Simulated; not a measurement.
# Irreducible k-points of a Γ-centred 4×4×4 mesh for chalcopyrite CuGaSe₂

A band-structure calculation for CuGaSe₂ needs the electron states at every point of a k-mesh, but points related by symmetry have the same energies and need be treated only once. At a fixed mesh, the cost of a ground-state run is close to proportional to the number of inequivalent points, so it pays to know that number beforehand. The first attempt below contains an error, which is found and corrected further on.

## Which k-points are equivalent

The crystal has the tetragonal chalcopyrite structure, space group $I\bar{4}2d$, with 8 atoms in the primitive cell. Applying a space-group operation with point part $R$ to a Bloch state of wave vector $\mathbf k$ gives a state of wave vector $R\mathbf k$ and the same energy. A fractional translation adds only a phase, so screw axes and glide planes count like their point parts:

$$E_n(R\mathbf k)=E_n(\mathbf k).$$

The copper d shell is closed and the crystal is non-magnetic. Time reversal therefore gives

$$E_n(-\mathbf k)=E_n(\mathbf k).$$

The crystal has no inversion centre, so this second relation is new information and doubles the group acting on $\mathbf k$. The enlarged group $G$ is the Laue group $4/mmm$. Three of its five mirrors, for example, are the crystal's three twofold rotations, each combined with $\mathbf k\to-\mathbf k$. Points that differ by a reciprocal-lattice vector are the same point, which is written $\equiv$ below.

| quantity | symbol | value | unit | origin |
| --- | --- | --- | --- | --- |
| divisions along reciprocal vector 1 | $n_1$ | 4 | – | setting of the run |
| divisions along reciprocal vector 2 | $n_2$ | 4 | – | setting of the run |
| divisions along reciprocal vector 3 | $n_3$ | 4 | – | setting of the run |
| order of the point group | $∣P∣$ | 8 | – | from the space group |
| order of the group acting on k (point group with k → −k added) | $∣G∣$ | 16 | – | from the space group |
| mesh points with k ≡ −k | $F(I)$ | 8 | – | 2 for each even division and 1 for each odd one, multiplied |

## First count

The mesh contains

$$N=n_1n_2n_3=4\times4\times4=64$$

points. The operations of $G$ carry a k-point into 16 images of equal energy, so the mesh divides into sets of sixteen:

$$N_{\mathrm{irr}}=\frac{N}{|G|}=\frac{64}{16}=4.0.$$

## A check on the weights

In a Brillouin-zone sum each inequivalent point carries a weight equal to the number of mesh points it represents, and the weights must add up to 64. With four sets, this requires every set to have sixteen members. But Γ belongs to the mesh, and every operation leaves it in place, so its set has one member. Four sets cannot cover the mesh.

The fault lies in giving every point sixteen distinct images. Only a general point has them. A point on an axis or a mirror plane has fewer, as does a point on a zone face that an operation returns to itself modulo a reciprocal-lattice vector. The division gives only a lower bound, $N_{\mathrm{irr}}\ge N/|G|=4.00$. That it came out as a whole number here was no sign of correctness.

## Counting fixed points

Let $F(R)$ be the number of mesh points with $R\mathbf k\equiv\mathbf k$. Summing $F(R)$ over the group counts all pairs of an operation and a point it fixes. The same pairs can be counted point by point: a point whose set has $s$ members is fixed by $|G|/s$ operations, so the whole set contributes $|G|$. Hence Burnside's lemma,

$$N_{\mathrm{irr}}=\frac{1}{|G|}\sum_R F(R).$$

To find $F(R)$, take the primitive vectors $\mathbf a_1=\tfrac12(-a,a,c)$, $\mathbf a_2=\tfrac12(a,-a,c)$, $\mathbf a_3=\tfrac12(a,a,-c)$ and label the mesh by $\mathbf k\cdot\mathbf a_i=2\pi m_i/4$, with $m_i=0,1,2,3$. The mirror perpendicular to $c$, for instance, sends $\mathbf a_1$ to $-\mathbf a_2$, $\mathbf a_2$ to $-\mathbf a_1$ and $\mathbf a_3$ to $\mathbf a_1+\mathbf a_2+\mathbf a_3$. A point is fixed when the $m_i$ are unchanged modulo 4, which here requires $m_1+m_2\equiv0$. The same procedure gives, modulo 4:

- **Mirrors:** $m_1+m_2\equiv0$; $m_2+m_3\equiv0$; $m_1+m_3\equiv0$; $m_1\equiv m_2$; $m_1+m_2+2m_3\equiv0$. Each is one condition and leaves two labels free, hence 16 points.
- **Inversion:** $2m_i\equiv0$ for all three labels, hence two values for each and 8 points.
- **Twofold rotation about $c$:** $m_1\equiv m_2$ and $2(m_1+m_3)\equiv0$, hence four choices times two. The other four twofold rotations also fix 8 points each.
- **Fourfold rotations:** $m_1\equiv m_2\equiv-m_3$, hence 4 points.
- **Fourfold rotoinversions:** $m_1\equiv m_2\equiv m_3$, hence 4 points.

operations of G on this mesh, gathered by kind and by the number of mesh points that each leaves in place (from the rotation matrices in the basis of the cell: F counts the solutions of (Rᵀ − 1)k = integer vector on the mesh):

| kind of operation | number of operations | fixed points F of each | product |
| --- | --- | --- | --- |
| identity | 1 | 64 | 64 |
| mirror | 5 | 16 | 80 |
| inversion | 1 | 8 | 8 |
| twofold rotation | 5 | 8 | 40 |
| fourfold rotation | 2 | 4 | 8 |
| fourfold rotoinversion | 2 | 4 | 8 |

Adding the last column gives

$$\sum_R F(R)=64+80+8+40+8+8=208,$$

and therefore

$$N_{\mathrm{irr}}=\frac{208}{16}=13.$$

The identity alone would reproduce the rough division. The mirrors contribute more to the sum than the identity does, which is why the bound is so poor on this mesh.

The saving against the full mesh is

$$\frac{N}{N_{\mathrm{irr}}}=\frac{64}{13}=4.92,$$

and the share of the ideal sixteenfold saving is

$$\eta=\frac{4.92}{16}=0.31.$$

If all spatial symmetry is lost but time reversal remains, the group contains only the identity and $\mathbf k\to-\mathbf k$. The lemma then gives

$$N_{\mathrm{TR}}=\frac{N+F(I)}{2}=\frac{64+8}{2}=36.$$

## Against the program's reduction

| quantity | model | reference value | unit | model less reference |
| --- | --- | --- | --- | --- |
| irreducible k-points, against the number that the program reduced the mesh to | 13 | 13 (a) | – | 0 |
| rough estimate, against the same number | 4.00 | 13 (a) | – | −9.00 (−69 %) |

(a) Full calculation: unnamed code, DFT, HSE06, plane waves, PAW; PAW set soft_1.

The reference is the number of points to which the program reduced the same mesh in a computed HSE06 run. The starting structure of one or more of the runs came from the Crystallography Open Database. The exact count agrees with the program's. This confirms the symmetry bookkeeping and does not test the functional, which plays no part in the count. The rough division falls short by 9 points, entirely because it ignores the short sets.

## Range of validity

The lemma is exact for any mesh that $G$ maps onto itself, coarse or dense; a shifted mesh has to be checked for this first. The rough division becomes good only for dense meshes. With comparable divisions along the three directions, a mirror imposes one condition on three labels and fixes of the order of $N^{2/3}$ points, so its share of the sum falls as $N^{-1/3}$.

Temperature matters only through the structure. Thermal expansion that keeps the space group leaves the count at 13, as does a strain that keeps it, whereas a snapshot of thermally displaced atoms generally has no spatial symmetry and needs up to 36 points on this mesh. Added carriers alone change nothing, but a dopant atom can lower the group, and a supercell built to hold it needs its own mesh and count. In a thin slab or a nanocrystal, periodicity is lost in one or more directions and this three-dimensional mesh no longer applies.

Spin–orbit coupling preserves time reversal and leaves the count unchanged if the crystal stays non-magnetic. A magnetic field or magnetic order can remove the equality of $\mathbf k$ and $-\mathbf k$; with no other symmetry left, all 64 points are needed. Collinear magnetic order without spin–orbit coupling is an exception, since the energies in each spin channel remain even in $\mathbf k$.

Measured cost of this study's runs, whether or not they are used above (GaCuSe2, 8 atoms, cutoff 420 eV), all on 1 × NVIDIA H100 80GB HBM3 (shared by up to 6 runs) with 3 threads of AMD EPYC 7R13 (Zen 3), shared host:

| run | level | k-mesh | wall time |
| --- | --- | --- | --- |
| relaxation of atoms | PBE | 6×6×6 | 21 s |
| SCF and bands | HSE06 | 4×4×4 | 79 s |
